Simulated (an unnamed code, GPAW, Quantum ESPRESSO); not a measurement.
# Bands by layer and vacuum level of monolayer YCl, part 3 of 7

How far below the vacuum do the levels of monolayer YCl lie, and where along the normal do they sit?

unnamed code, Quantum ESPRESSO 7.5 and GPAW 26.7.0; DFT, PBEsol, plane-wave PAW, default files, scalar-relativistic (the session's first sound run).

So far, work function, upper face (eV): step 3 (relaxing the atoms) 4.63; step 4 (bands by layer) 4.61.

### 5. Quantum ESPRESSO: self-consistent run

This step: DFT, PBEsol, plane waves, ultrasoft GBRV pseudopotentials, scalar-relativistic (Quantum ESPRESSO 7.5).

The main run's cell is run in Quantum ESPRESSO, with other potentials, to see which digits hang on the program.

File scf.in:

```
&control
  calculation = 'scf'
  prefix = 'pes'
  outdir = './tmp'
  pseudo_dir = './pp'
  tprnfor = .true.
/
&system
  ibrav = 0
  nat = 4
  ntyp = 2
  ecutwfc = 40.0
  ecutrho = 200.0
  occupations = 'smearing'
  nbnd = 26
  smearing = 'fd'
  degauss = 0.00147
/
&electrons
  conv_thr = 2.4e-08
  mixing_beta = 0.3
  electron_maxstep = 120
  mixing_mode = 'local-TF'
/
ATOMIC_SPECIES
Cl 35.4500 cl_pbesol_v1.4.uspp.F.UPF
Y 88.9058 y_pbesol_v1.4.uspp.F.UPF
CELL_PARAMETERS angstrom
 3.752300000 0.000000000 0.000000000
 -1.876150000 3.249587123 0.000000000
 0.000000000 0.000000000 21.149085000
ATOMIC_POSITIONS crystal
Cl 0.333333333 0.666666667 0.645642381
Y 0.000000000 0.000000000 0.565561747
Y 0.666666667 0.333333333 0.434438253
Cl 0.333333333 0.666666667 0.354357619
K_POINTS automatic
12 12 1 0 0 0
```

Command:

```sh
> OMP_NUM_THREADS=1 mpirun -n 4 pw.x -nk 4 -in scf.in > scf.out
```

Log:

```text
Program PWSCF v.7.5 starts

     This program is part of the open-source Quantum ESPRESSO suite
     for quantum simulation of materials; please cite
         "P. Giannozzi et al., J. Phys.:Condens. Matter 21 395502 (2009);
         "P. Giannozzi et al., J. Phys.:Condens. Matter 29 465901 (2017);
         "P. Giannozzi et al., J. Chem. Phys. 152 154105 (2020);
          URL
     in publications or presentations arising from this work. More details at

     Parallel version (MPI & OpenMP), running on       4 processor cores
     Number of MPI processes:                 4
     Threads/MPI process:                     1

     MPI processes distributed on     1 nodes
     387821 MiB available memory on the printing compute node when the environment starts

     Current dimensions of program PWSCF are:
     Max number of different atomic species (ntypx) = 10
     Max number of k-points (npk) =  40000
     Max angular momentum in pseudopotentials (lmaxx) =  4
     Message from routine setup:
     using ibrav=0 with symmetry is DISCOURAGED, use correct ibrav instead

     K-points division:     npool     =       4
     Subspace diagonalization in iterative solution of the eigenvalue problem:
     a serial algorithm will be used

     G-vector sticks info
     --------------------
     sticks:   dense  smooth     PW     G-vecs:    dense   smooth      PW
     Sum         685     559    163                83075    59567    9741

     Using Slab Decomposition

     bravais-lattice index     =            0
     lattice parameter (alat)  =       7.0908  a.u.
     unit-cell volume          =    1740.2591 (a.u.)^3
     number of atoms/cell      =            4
     number of atomic types    =            2
     number of electrons       =        36.00
     number of Kohn-Sham states=           26
     kinetic-energy cutoff     =      40.0000  Ry
     charge density cutoff     =     200.0000  Ry
     scf convergence threshold =      2.4E-08
     mixing beta               =       0.3000
     number of iterations used =            8  local-TF  mixing
     Exchange-correlation= SLA  PW   PSX  PSC
                           (   1   4  10   8   0   0   0)

     celldm(1)=   7.090819  celldm(2)=   0.000000  celldm(3)=   0.000000
     celldm(4)=   0.000000  celldm(5)=   0.000000  celldm(6)=   0.000000

     crystal axes: (cart. coord. in units of alat)
               a(1) = (   1.000000   0.000000   0.000000 )
               a(2) = (  -0.500000   0.866025   0.000000 )
               a(3) = (   0.000000   0.000000   5.636299 )

     reciprocal axes: (cart. coord. in units 2 pi/alat)
               b(1) = (  1.000000  0.577350 -0.000000 )
               b(2) = (  0.000000  1.154701  0.000000 )
               b(3) = (  0.000000 -0.000000  0.177421 )

     PseudoPot. # 1 for Cl read from file:
     ./pp/cl_pbesol_v1.4.uspp.F.UPF
     Pseudo is Ultrasoft + core correction, Zval =  7.0
     Generated by new atomic code, or converted to UPF format
     Using radial grid of  909 points,  6 beta functions with:
                l(1) =   0
                l(2) =   0
                l(3) =   1
                l(4) =   1
                l(5) =   2
                l(6) =   2
     Q(r) pseudized with  8 coefficients,  rinner =    1.300   1.300   1.300
                                                       1.300   1.300

     PseudoPot. # 2 for Y  read from file:
     ./pp/y_pbesol_v1.4.uspp.F.UPF
     Pseudo is Ultrasoft + core correction, Zval = 11.0
     Generated by new atomic code, or converted to UPF format
     Using radial grid of  885 points,  6 beta functions with:
                l(1) =   0
                l(2) =   0
                l(3) =   1
                l(4) =   1
                l(5) =   2
                l(6) =   2
     Q(r) pseudized with  8 coefficients,  rinner =    1.200   1.200   1.200
                                                       1.200   1.200

     atomic species   valence    mass     pseudopotential
     Cl                7.00    35.45000     Cl( 1.00)
     Y                11.00    88.90580     Y ( 1.00)

     12 Sym. Ops., with inversion, found ( 6 have fractional translation)

   Cartesian axes

     site n.     atom                  positions (alat units)
         1        Cl     tau(   1) = (  -0.0000000   0.5773503   3.6390336  )
         2        Y      tau(   2) = (   0.0000000   0.0000000   3.1876751  )
         3        Y      tau(   3) = (   0.5000000   0.2886751   2.4486239  )
         4        Cl     tau(   4) = (  -0.0000000   0.5773503   1.9972655  )

     number of k points=    19  Fermi-Dirac smearing, width (Ry)=  0.0015
                       cart. coord. in units 2pi/alat
        k(    1) = (   0.0000000   0.0000000   0.0000000), wk =   0.0138889
        k(    2) = (   0.0000000   0.0962250   0.0000000), wk =   0.0833333
        k(    3) = (   0.0000000   0.1924501   0.0000000), wk =   0.0833333
        k(    4) = (   0.0000000   0.2886751   0.0000000), wk =   0.0833333
        k(    5) = (   0.0000000   0.3849002   0.0000000), wk =   0.0833333
        k(    6) = (   0.0000000   0.4811252   0.0000000), wk =   0.0833333
        k(    7) = (   0.0000000  -0.5773503   0.0000000), wk =   0.0416667
        k(    8) = (   0.0833333   0.1443376   0.0000000), wk =   0.0833333
        k(    9) = (   0.0833333   0.2405626   0.0000000), wk =   0.1666667
        k(   10) = (   0.0833333   0.3367877   0.0000000), wk =   0.1666667
        k(   11) = (   0.0833333   0.4330127   0.0000000), wk =   0.1666667
        k(   12) = (   0.0833333   0.5292377   0.0000000), wk =   0.1666667
        k(   13) = (   0.1666667   0.2886751   0.0000000), wk =   0.0833333
        k(   14) = (   0.1666667   0.3849002   0.0000000), wk =   0.1666667
        k(   15) = (   0.1666667   0.4811252   0.0000000), wk =   0.1666667
        k(   16) = (   0.1666667   0.5773503   0.0000000), wk =   0.0833333
        k(   17) = (   0.2500000   0.4330127   0.0000000), wk =   0.0833333
        k(   18) = (   0.2500000   0.5292377   0.0000000), wk =   0.1666667
        k(   19) = (   0.3333333   0.5773503   0.0000000), wk =   0.0277778

     Dense  grid:    83075 G-vectors     FFT dimensions: (  36,  36, 180)

     Smooth grid:    59567 G-vectors     FFT dimensions: (  30,  30, 162)

     Initial potential from superposition of free atoms

     starting charge      35.9917, renormalised to      36.0000

     negative rho (up, down):  2.961E-02 0.000E+00
     Starting wfcs are   34 randomized atomic wfcs

[...]
ethr =  2.06E-06,  avg # of iterations =  3.2

     negative rho (up, down):  2.960E-02 0.000E+00

     total energy              =    -252.15264406 Ry
     estimated scf accuracy    <       0.00050666 Ry

     iteration # 10     ecut=    40.00 Ry     beta= 0.30
     Davidson diagonalization with overlap
     ethr =  1.41E-06,  avg # of iterations =  1.9

     negative rho (up, down):  2.949E-02 0.000E+00

     total energy              =    -252.15246130 Ry
     estimated scf accuracy    <       0.00041913 Ry

     iteration # 11     ecut=    40.00 Ry     beta= 0.30
     Davidson diagonalization with overlap
     ethr =  1.16E-06,  avg # of iterations =  2.2

     negative rho (up, down):  2.946E-02 0.000E+00

     total energy              =    -252.15254288 Ry
     estimated scf accuracy    <       0.00000843 Ry

     iteration # 12     ecut=    40.00 Ry     beta= 0.30
     Davidson diagonalization with overlap
     ethr =  2.34E-08,  avg # of iterations =  4.0

     negative rho (up, down):  2.913E-02 0.000E+00

     total energy              =    -252.15255272 Ry
     estimated scf accuracy    <       0.00000640 Ry

     iteration # 13     ecut=    40.00 Ry     beta= 0.30
     Davidson diagonalization with overlap
     ethr =  1.78E-08,  avg # of iterations =  1.1

     negative rho (up, down):  2.908E-02 0.000E+00

     total energy              =    -252.15255354 Ry
     estimated scf accuracy    <       0.00000329 Ry

     iteration # 14     ecut=    40.00 Ry     beta= 0.30
     Davidson diagonalization with overlap
     ethr =  9.13E-09,  avg # of iterations =  2.0

     negative rho (up, down):  2.907E-02 0.000E+00

     total energy              =    -252.15255384 Ry
     estimated scf accuracy    <       0.00000044 Ry

     iteration # 15     ecut=    40.00 Ry     beta= 0.30
     Davidson diagonalization with overlap
     ethr =  1.22E-09,  avg # of iterations =  4.1

     negative rho (up, down):  2.907E-02 0.000E+00

     total energy              =    -252.15255388 Ry
     estimated scf accuracy    <       0.00000010 Ry

     iteration # 16     ecut=    40.00 Ry     beta= 0.30
     Davidson diagonalization with overlap
     ethr =  2.67E-10,  avg # of iterations =  3.9

     negative rho (up, down):  2.906E-02 0.000E+00

     End of self-consistent calculation

          k = 0.0000 0.0000 0.0000 (  7395 PWs)   bands (ev):

   -42.0634 -42.0243 -22.2818 -21.9949 -21.9595 -21.9595 -21.9068 -21.9068
   -15.7959 -15.7730  -4.8590  -4.6309  -3.5316  -3.5316  -3.5038  -3.5038
    -1.2066   0.5718   2.4026   2.4026   2.6159   3.0047   3.0047   3.5795
     3.5795   3.6663

          k = 0.0000 0.0962 0.0000 (  7407 PWs)   bands (ev):

   -42.0611 -42.0231 -22.2717 -22.0290 -21.9658 -21.9478 -21.9300 -21.9103
   -15.7778 -15.7585  -4.7968  -4.5889  -3.6702  -3.6557  -3.5506  -3.5223
    -1.1148   0.6002   2.1699   2.4421   2.6668   2.9613   3.0929   3.3578
     3.6698   4.0850

          k = 0.0000 0.1925 0.0000 (  7411 PWs)   bands (ev):

   -42.0546 -42.0201 -22.2443 -22.0956 -22.0005 -21.9826 -21.9333 -21.9202
   -15.7298 -15.7186  -4.6350  -4.4839  -4.0462  -3.9672  -3.6023  -3.5742
    -0.9212   0.6350   1.7044   2.5746   2.6192   3.0384   3.3532   3.3645
     3.9079   4.1776

          k = 0.0000 0.2887 0.0000 (  7420 PWs)   bands (ev):

   -42.0454 -42.0162 -22.2153 -22.1711 -22.0807 -22.0049 -21.9343 -21.9328
   -15.6684 -15.6621  -4.4978  -4.4380  -4.3877  -4.2720  -3.6733  -3.6472
    -0.6936   0.6333   1.2546   2.3549   2.7854   3.3807   3.6757   3.7738
     4.2486   4.4838

          k = 0.0000 0.3849 0.0000 (  7452 PWs)   bands (ev):

   -42.0356 -42.0130 -22.2547 -22.2219 -22.1026 -22.0266 -21.9487 -21.9427
   -15.6118 -15.6034  -4.8076  -4.7264  -4.2589  -4.2168  -3.7456  -3.7203
    -0.4069   0.5910   0.9290   2.0847   2.9911   3.9272   4.1462   4.3153
     4.6810   4.9317

          k = 0.0000 0.4811 0.0000 (  7454 PWs)   bands (ev):

   -42.0275 -42.0115 -22.3034 -22.2779 -22.0646 -22.0422 -21.9630 -21.9594
[...]
5.1040   5.2495

          k = 0.0000-0.5774 0.0000 (  7464 PWs)   bands (ev):

[...]
5.3455   5.4809

          k = 0.0833 0.1443 0.0000 (  7413 PWs)   bands (ev):

[...]
3.8030   4.2748

          k = 0.0833 0.2406 0.0000 (  7405 PWs)   bands (ev):

[...]
4.1097   4.5209

          k = 0.0833 0.3368 0.0000 (  7421 PWs)   bands (ev):

[...]
4.6052   4.8329

          k = 0.0833 0.4330 0.0000 (  7430 PWs)   bands (ev):

[...]
5.1048   5.2040

          k = 0.0833 0.5292 0.0000 (  7440 PWs)   bands (ev):

[...]
5.3027   5.4485

          k = 0.1667 0.2887 0.0000 (  7413 PWs)   bands (ev):

[...]
4.6290   4.8948

          k = 0.1667 0.3849 0.0000 (  7436 PWs)   bands (ev):

[...]
5.1091   5.1541

          k = 0.1667 0.4811 0.0000 (  7444 PWs)   bands (ev):

[...]
5.2715   5.4361

          k = 0.1667 0.5774 0.0000 (  7461 PWs)   bands (ev):

[...]
5.0088   5.5094

          k = 0.2500 0.4330 0.0000 (  7465 PWs)   bands (ev):

[...]
-15.5493 -15.5487  -4.8091  -4.7981  -4.1970  -4.1446  -4.1209  -4.0891
     0.0152   0.6838   0.6914   2.8763   2.9802   3.2449   3.9816   5.1692
     5.2511   5.4550

          k = 0.2500 0.5292 0.0000 (  7474 PWs)   bands (ev):

   -42.0187 -42.0120 -22.2664 -22.2295 -22.1652 -22.0994 -21.9950 -21.9611
   -15.5292 -15.5263  -4.8274  -4.8040  -4.3321  -4.2816  -4.0836  -4.0656
     0.2350   0.6091   0.6896   2.8373   3.0839   3.6929   4.2649   4.7842
     4.8534   5.6935

          k = 0.3333 0.5774 0.0000 (  7467 PWs)   bands (ev):

   -42.0145 -42.0145 -22.2512 -22.1942 -22.1942 -22.1465 -21.9763 -21.9763
   -15.5221 -15.5174  -4.7308  -4.7308  -4.4553  -4.4553  -4.0723  -4.0481
     0.2984   0.6612   0.6612   3.1458   3.1458   3.6535   4.3278   4.3278
     4.6351   5.9332

     the Fermi energy is     0.6656 ev

!    total energy              =    -252.15255392 Ry
     estimated scf accuracy    <          2.8E-09 Ry
     smearing contrib. (-TS)   =      -0.00145176 Ry
     internal energy E=F+TS    =    -252.15110215 Ry

     The total energy is F=E-TS. E is the sum of the following terms:
     one-electron contribution =   -1034.56794111 Ry
     hartree contribution      =     519.34806501 Ry
     xc contribution           =     -73.11764505 Ry
     ewald contribution        =     336.18641899 Ry

     convergence has been achieved in  16 iterations

     negative rho (up, down):  2.906E-02 0.000E+00

     Forces acting on atoms (cartesian axes, Ry/au):

     atom    1 type  1   force =     0.00000000    0.00000000    0.00246681
     atom    2 type  2   force =     0.00000000    0.00000000    0.00174397
     atom    3 type  2   force =     0.00000000    0.00000000   -0.00174397
     atom    4 type  1   force =     0.00000000   -0.00000000   -0.00246681

     Total force =     0.004272     Total SCF correction =     0.000134

     XML data file, charge density, pseudopotentials, collected wavefunctions

     Called by init_run:

     Called by electrons:

     Called by c_bands:

     Called by *egterg:

     Called by h_psi:

     General routines

     Parallel routines

=------------------------------------------------------------------------------=
   JOB DONE.
=------------------------------------------------------------------------------=
```

This step gave:

```yaml
free_energy: -3430.7103 eV
fermi_energy: 0.6656 eV
```

### 6. Quantum ESPRESSO: planar potential

pp.x writes the bare plus Hartree potential and average.x takes its planar mean, whose flat part in the vacuum is the vacuum level.

File pp.in:

```
&inputpp
  prefix = 'pes'
  outdir = './tmp'
  filplot = 'v.dat'
  plot_num = 11
/
```

File average.in:

```
1
v.dat
1.0
400
3
3.779
```

Command:

```sh
> OMP_NUM_THREADS=1 pp.x -in pp.in > pp.out
> OMP_NUM_THREADS=1 average.x < average.in > average.out
```

Log:

```text
[banner, memory and clock lines left out]
Program POST-PROC v.7.5 starts

          URL

     ./tmp/pes.save/

     IMPORTANT: XC functional enforced from input :
     Exchange-correlation= PBESOL
                           (   1   4  10   8   0   0   0)
     Any further DFT definition will be discarded
     Please, verify this is what you really want

     G-vector sticks info

     negative rho (up, down):  2.906E-02 0.000E+00

     Calling punch_plot, plot_num =  11
     Writing data to file  v.dat
     Message from routine chdens:
     namelist plot not found or invalid, exiting
```

Hardware: 1 MPI rank.

This step gave:

* work function, upper face: 4.609 eV
* work function, lower face: 4.609 eV

From the Fermi level. Table of planar mean, electrostatic potential by z:

z (Å), planar mean, electrostatic potential (eV) and a bar from the least value:
```
      0.0        4.6 ##############################
      0.5        4.6 ##############################
      1.0        4.6 ##############################
      1.5        4.6 ##############################
      2.0        4.6 ##############################
      2.5        4.6 ##############################
      3.0        4.6 ##############################
      3.5        4.6 ##############################
      4.0        4.6 ##############################
      4.5        4.6 ##############################
      5.0        4.6 ##############################
      5.5        4.6 ##############################
      6.0        4.4 ##############################
      6.5        3.3 ############################
      7.0       -2.4 #####################
      7.5      -11.4 #########
      8.0       -5.1 ##################
      8.5       -6.1 ################
      9.0      -17.4 ##
      9.5      -14.6 #####
     10.0       -2.5 #####################
     10.5        1.1 ##########################
     11.0       -0.7 #######################
     11.5      -10.6 ###########
     12.0      -18.8 
     12.5       -9.4 ############
     13.0       -3.8 ###################
     13.5      -10.7 ##########
     14.0       -5.9 #################
     14.5        2.4 ###########################
     15.0        4.2 #############################
     15.5        4.5 ##############################
     16.0        4.6 ##############################
     16.5        4.6 ##############################
     17.0        4.6 ##############################
     17.5        4.6 ##############################
     18.0        4.6 ##############################
     18.5        4.6 ##############################
     19.0        4.6 ##############################
     19.5        4.6 ##############################
     20.0        4.6 ##############################
     20.5        4.6 ##############################
     21.0        4.6 ##############################
```

(Part 3 of 7 ends here.)

[Logs are printed without paths, hosts, clocks, repeated set-up lines and the standing remarks that a program may print on its own settings, such as how far it seeks lower states.]

[Hosts, paths, dates, database ids (printed as entryN), source tags and the programs' standing remarks are cut or masked in the printed files.]

[Maps of the electrostatic potential energy from the unnamed code leave out the sawtooth potential of an applied field or a dipole correction, so their vacuum need not be flat; work functions include it.]
